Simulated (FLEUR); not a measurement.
# NaNiO2: which magnetic order is lowest

Aim: find out whether NaNiO2 carries moments, and which collinear order costs least.

Main program and level: FLEUR MaX-R8.1; PBEsol; all-electron FLAPW, Dirac cores, scalar-relativistic bands.

The experiments to compare with:

For NaNiO2, monoclinic Jahn-Teller distorted layered structure (30 g polycrystalline, solid-state synthesis in O2), “Ordering and Spin Waves in NaNiO2 : A Stacked Quantum Ferromagnet” (2004, arxiv:cond-mat/0409727) gives, by neutron diffraction: moment (ordered moment per Ni, approximate) about 1 μB [only stated as consistent with modelling of very weak magnetic Bragg peaks; no refined …].

**1. The structure**

Symmetry: C2/m, No. 12, monoclinic system. The conventional cell has a = 5.330 Å, b = 2.860 Å, c = 5.590 Å, α = 90.00°, β = 110.50°, γ = 90.00°. Nearest to Na lie 6 O at 2.29 to 2.34 Å. Nearest to Ni lie 6 O at 1.95 to 2.17 Å. Nearest to O lie 3 Ni at 1.95 to 2.17 Å and 3 Na at 2.29 to 2.34 Å. Farther neighbours and most contacts between anions are not listed.

**2. Start 1: ferro +**

The parallel start is the test of whether parallel moments hold.

inpgen writes inp.xml from crystal.txt; cutoffs, mixing, functional, smearing and local orbitals are then set in the file. The k list default-1 (kpts.xml, not shown) is a Γ-centred 8×8×4 mesh; where the ranks do not divide the number of points, some are split in two of half the weight.

Contents of inp.xml:

```
<?xml version="1.0" encoding="UTF-8" standalone="no"?>
<fleurInput fleurInputVersion="0.39">
   <comment>
      NaNiO2
   </comment>
   <calculationSetup>
      <cutoffs Kmax="4.4" Gmax="13.2" GmaxXC="13.2" numbands="0"/>
      <scfLoop itmax="130" minDistance="0.00002" maxIterBroyd="15" imix="Anderson" alpha="0.05" precondParam="0.0" spinf="2.0" sdNocoIR="T"/>
      <coreElectrons ctail="T" frcor="F" kcrel="0" coretail_lmax="0"/>
      <xcFunctional name="PBEs" relativisticCorrections="F"/>
      <magnetism jspins="2"/>
      <soc l_soc="F" theta="0.0" phi="0.0" spav="F"/>
      <expertModes spex="0" secvar="F"/>
      <geometryOptimization l_f="F" forcealpha="1.0" forcemix="BFGS" epsdisp="0.00001" epsforce="0.00001"/>
      <ldaU l_linMix="F" mixParam="0.05" spinf="1.0"/>
   </calculationSetup>
   <cell>
      <bzIntegration valenceElectrons="39.0" mode="hist" fermiSmearingEnergy="0.00183747">
         <kPointListSelection listName="default-1"/>
         <xi:include xmlns:xi="http://www.w3.org/2001/XInclude" href="kpts.xml"> </xi:include>
      </bzIntegration>
      <xi:include xmlns:xi="http://www.w3.org/2001/XInclude" href="sym.xml"> </xi:include>
      <bulkLattice scale="1.0">
         <bravaisMatrix>
            <row-1>    5.0361201220589997    -2.7023083581779996     0.0000000000000000</row-1>
            <row-2>    5.0361201220589997     2.7023083581779996     0.0000000000000000</row-2>
            <row-3>   -3.6994398489547748     0.0000000000000000     9.8946013357109095</row-3>
         </bravaisMatrix>
      </bulkLattice>
   </cell>
   <atomSpecies>
      <species name="Sodium (Na)" element="Na" atomicNumber="11">
         <mtSphere radius="2.63" gridPoints="869" logIncrement="0.013"/>
         <atomicCutoffs lmax="10" lnonsphr="8"/>
         <electronConfig flipSpins="F">
            <coreConfig>(1s1/2)</coreConfig>
            <valenceConfig>(2s1/2) (2p1/2) (2p3/2) (3s1/2)</valenceConfig>
            <stateOccupation state="(3s1/2)" spinUp="0.500000" spinDown="0.500000"/>
         </electronConfig>
         <energyParameters s="3" p="3" d="3" f="4"/>
         <lo type="SCLO" l="0" n="2" eDeriv="0"/>
         <lo type="SCLO" l="1" n="2" eDeriv="0"/>
      </species>
      <species name="Nickel (Ni2.001" element="Ni" atomicNumber="28">
         <mtSphere radius="2.3" gridPoints="761" logIncrement="0.016"/>
         <atomicCutoffs lmax="8" lnonsphr="6"/>
         <electronConfig flipSpins="F">
            <coreConfig>(1s1/2) (2s1/2) (2p1/2) (2p3/2)</coreConfig>
            <valenceConfig>(3s1/2) (3p1/2) (3p3/2) (4s1/2) (3d3/2) (3d5/2)</valenceConfig>
            <stateOccupation state="(3d3/2)" spinUp="2.0" spinDown="1.2"/>
            <stateOccupation state="(3d5/2)" spinUp="3.0" spinDown="1.8"/>
         </electronConfig>
         <energyParameters s="4" p="4" d="3" f="4"/>
         <lo type="SCLO" l="0" n="3" eDeriv="0"/>
         <lo type="SCLO" l="1" n="3" eDeriv="0"/>
      </species>
      <species name="Oxygen (O)" element="O" atomicNumber="8">
         <mtSphere radius="1.3" gridPoints="431" logIncrement="0.024"/>
         <atomicCutoffs lmax="6" lnonsphr="4"/>
         <electronConfig flipSpins="F">
            <coreConfig>(1s1/2)</coreConfig>
            <valenceConfig>(2s1/2) (2p1/2) (2p3/2)</valenceConfig>
            <stateOccupation state="(2p1/2)" spinUp="0.666667" spinDown="0.666667"/>
            <stateOccupation state="(2p3/2)" spinUp="1.333333" spinDown="1.333333"/>
         </electronConfig>
         <energyParameters s="2" p="2" d="3" f="4"/>
      </species>
   </atomSpecies>
   <atomGroups>
      <atomGroup species="Sodium (Na)">
         <relPos label="                   1">1.000/2.000 1.000/2.000 1.000/2.000</relPos>
         <force calculate="T" relaxXYZ="TTT"/>
      </atomGroup>
      <atomGroup species="Nickel (Ni2.001">
         <relPos label="                   2">.0000000000 .0000000000 .0000000000</relPos>
         <force calculate="T" relaxXYZ="TTT"/>
      </atomGroup>
      <atomGroup species="Oxygen (O)">
         <relPos label="                   3">.2780000000 .2780000000 -.2050000000</relPos>
         <relPos label="                   4">-.2780000000 -.2780000000 .2050000000</relPos>
         <force calculate="T" relaxXYZ="TTT"/>
      </atomGroup>
   </atomGroups>
   <output dos="F" band="F" slice="F">
      <bandDOS minEnergy="-.5*Htr" maxEnergy="0.5*Htr" sigma="0.015" storeEVData="T"/>
      <plotting iplot="0" polar="F">
         <plot TwoD="T" vec1="  1.0  0.0  0.0" vec2="  0.0  1.0  0.0" vec3="  0.0  0.0  1.0" zero="  0.0  0.0  0.0" file="plot"/>
      </plotting>
      <moessbauerParams electricFieldGradient="F" isomerShift="F" coreHyperfine="F" valenceHyperfine="F"/>
   </output>
</fleurInput>
```

Contents of crystal.txt:

```
NaNiO2
&input film=F cartesian=F /
2.66500000000  -1.43000000000  0.00000000000
2.66500000000  1.43000000000  0.00000000000
-1.95765926120  0.00000000000  5.23599753790
1.8897261246
1.0 1.0 1.0

4
11 0.50000000000  0.50000000000  0.50000000000
28 0.00000000000  0.00000000000  0.00000000000 : 2.001
8 0.27800000000  0.27800000000  0.79500000000
8 0.72200000000  0.72200000000  0.20500000000

&kpt div1=8 div2=8 div3=4 gamma=T /
```

On the command line:

```
OMP_NUM_THREADS=1 inpgen -f crystal.txt > inpgen.log  # inp.xml is then edited as shown
OMP_NUM_THREADS=1 mpirun -n 4 fleur_MPI > fleur.log
```

What it wrote:

```text
Welcome to FLEUR        (www.flapw.de)
      MaX-Release 8.1          (www.max-centre.eu)

 ========== k-point set info ==========
 Selected k-point list: default-1
 k-point list type: mesh
 0 x 0 x 0
 Number of k points: 80

 ------------Calculation Setup---------------------------
 Number of MPI-tasks      :            4
 Number of PE/node        :            4
 Number of OMP-threads    :            1
 k-points in parallel     :            4
 pe's per k-point         :            1
 No of k-point loops      :           20
 Eigenvalue solver        :       lapack
 Number of basis functions:          426
 Approximate size of matrices (H+S) per k-point:         0.003 GB
 --------------------------------------------------------
 Iteration:     1   Distance:      31.21747098 me/bohr^3
 Iteration:     2   Distance:      28.00530456 me/bohr^3
 Iteration:     3   Distance:      26.88060239 me/bohr^3
 Iteration:     4   Distance:      21.90626440 me/bohr^3
 Iteration:     5   Distance:      13.05836131 me/bohr^3
 Iteration:     6   Distance:       7.16443082 me/bohr^3
 Iteration:     7   Distance:       4.05218039 me/bohr^3
 Iteration:     8   Distance:       2.13685476 me/bohr^3
 Iteration:     9   Distance:       1.54016847 me/bohr^3
 Iteration:    10   Distance:       1.03355744 me/bohr^3
 Iteration:    11   Distance:       0.91338489 me/bohr^3
 Iteration:    12   Distance:       0.25748147 me/bohr^3
 Iteration:    13   Distance:       0.13547048 me/bohr^3
 Iteration:    14   Distance:       0.11821243 me/bohr^3
 Iteration:    15   Distance:       0.01952878 me/bohr^3
 Iteration:    16   Distance:       0.01870141 me/bohr^3
 Iteration:    17   Distance:       0.00505375 me/bohr^3
 Iteration:    18   Distance:       0.00385535 me/bohr^3
 Iteration:    19   Distance:       0.00178670 me/bohr^3
 Iteration:    20   Distance:       0.00090719 me/bohr^3
 Iteration:    21   Distance:       0.00081849 me/bohr^3
 Iteration:    22   Distance:       0.00027419 me/bohr^3
 Iteration:    23   Distance:       0.00011050 me/bohr^3
 Iteration:    24   Distance:       0.00003278 me/bohr^3
 Iteration:    25   Distance:       0.00002968 me/bohr^3
 Iteration:    26   Distance:       0.00000990 me/bohr^3

 ********************************************************************
 Run finished successfully
 Stop message:
   all done
 ********************************************************************

--- out.xml (last complete iteration) ---
<iteration numberForCurrentRun="   26" overallNumber="   26">
         [... left out ...]
         <bandgap value="0.0226795592" units="eV"/>
         <sumValenceSingleParticleEnergies value="-25.0975122872" units="Htr"/>
         <FermiEnergy value="0.2618192393" units="Htr"/>
         <valenceDensity>
            <mtCharges spin="1">
               <mtCharge atomType="1" total="4.3170088" s="1.0839775" p="3.1058412" d="0.0817731" f="0.0302953"/>
               <mtCharge atomType="2" total="8.9047908" s="1.1863235" p="3.2323435" d="4.4207338" f="0.0474588"/>
               <mtCharge atomType="3" total="2.0684352" s="0.6478269" p="1.4184010" d="0.0019405" f="0.0002221"/>
            </mtCharges>
            <mtCharges spin="2">
               <mtCharge atomType="1" total="4.2998841" s="1.0775778" p="3.0987826" d="0.0795238" f="0.0294455"/>
               <mtCharge atomType="2" total="8.1699572" s="1.1831254" p="3.2330478" d="3.6905535" f="0.0464715"/>
               <mtCharge atomType="3" total="1.9714526" s="0.6391470" p="1.3302762" d="0.0017848" f="0.0002031"/>
            </mtCharges>
            <spinDependentCharge spin="1" total="19.9998548" interstitial="2.6411848" mtSpheres="17.3586701"/>
            <spinDependentCharge spin="2" total="19.0001452" interstitial="2.5873987" mtSpheres="16.4127465"/>
            <totalCharge value="39.0000000000"/>
         </valenceDensity>
         [... left out ...]
         <allElectronCharges>
            <spinDependentCharge spin="1" total="27.9998548" interstitial="2.6411884" mtSpheres="25.3586665"/>
            <spinDependentCharge spin="2" total="27.0001452" interstitial="2.5874023" mtSpheres="24.4127429"/>
            <totalCharge value="54.9999999987"/>
         </allElectronCharges>
         <magneticMomentsInMTSpheres units="muBohr">
            <globalMagMoment atomType="1" vec="0.00000   0.00000   0.01712"/>
            <localMagMoment atomType="1" vec="0.00000   0.00000   0.01712"/>
            <globalMagMoment atomType="2" vec="0.00000   0.00000   0.73483"/>
            <localMagMoment atomType="2" vec="0.00000   0.00000   0.73483"/>
            <globalMagMoment atomType="3" vec="0.00000   0.00000   0.09698"/>
            <localMagMoment atomType="3" vec="0.00000   0.00000   0.09698"/>
         </magneticMomentsInMTSpheres>
         <moessbauerParams unitsHFF="kG" unitsIS="e/bohr^3" unitsEFG="Htr/bohr^2">
         </moessbauerParams>
         <totalEnergy value="    -1831.6124935937" units="Htr">
            <sumOfEigenvalues value="    -1028.9162528810">
               <coreElectrons value="-1003.8187405938"/>
               <valenceElectrons value="-25.0975122872"/>
            </sumOfEigenvalues>
            <densityCoulombPotentialIntegral value="-2762.4859899827"/>
            <densityEffectivePotentialIntegral value="-2883.7962462287"/>
            <chargeDenXCDenIntegral value="-92.7782144141"/>
            <FockExchangeEnergyValence value="0.0000000000"/>
            <FockExchangeEnergyCore value="0.0000000000"/>
            <atomTypeDependentContributions atomType="1">
               <electronNucleiInteractionDifferentMTs value="195.0628293649"/>
               <MadelungTerm value="-2.6772073794"/>
            </atomTypeDependentContributions>
            <atomTypeDependentContributions atomType="2">
               <electronNucleiInteractionDifferentMTs value="1823.3633153315"/>
               <MadelungTerm value="-9.4602220615"/>
            </atomTypeDependentContributions>
            <atomTypeDependentContributions atomType="3">
               <electronNucleiInteractionDifferentMTs value="169.3927731695"/>
               <MadelungTerm value="-12.5149302292"/>
            </atomTypeDependentContributions>
            <tkbTimesEntropy value="0.0002992450"/>
            <freeEnergy value="-1831.6127928387"/>
            <extrapolationTo0K value="-1831.6126432162"/>
         </totalEnergy>
         <densityConvergence units="me/bohr^3">
            <chargeDensity spin="1" distance="0.0000082850"/>
            <chargeDensity spin="2" distance="0.0000042892"/>
            <overallChargeDensity distance="0.0000098995"/>
            <spinDensity distance="0.0000087221"/>
         </densityConvergence>
      </iteration>
```

Run time: 68 s. Hardware: 4 MPI ranks of Intel Xeon Platinum 8375C at 2.90GHz (Ice Lake), shared host; peak memory 0.41 GiB.

Spin moment in the muffin-tin sphere by atom:

```
atom  spin moment in the muffin-tin sphere (μB)
 Na1                                      0.017
 Ni2                                      0.735
  O3                                      0.097
  O4                                      0.097
```

Read from the output:

| Property | Result |
| --- | --- |
| free energy | -49840.7232 eV |
| program's band gap on this mesh (in a metal only a level spacing) | 0.02268 eV |
| magnetization | 0.9997 μB |
| final state | ferromagnetic |

After 26 cycles the largest moment stands at 0.735 μB.

(Part 1 of 3 ends here.)

[Logs and program files are shortened in this print: banners, set-up blocks, solver, clock and traceback lines can be left out without a mark of their own.]

[Logs are printed without paths, hosts, clocks, repeated set-up lines and the standing remarks that a program may print on its own settings, such as how far it seeks lower states.]

[Hosts, paths, dates, database ids (printed as entryN), source tags and the programs' standing remarks are cut or masked in the printed files.]

[Where a cell is said to come from a database of computed structures, the database is the Materials Project.]
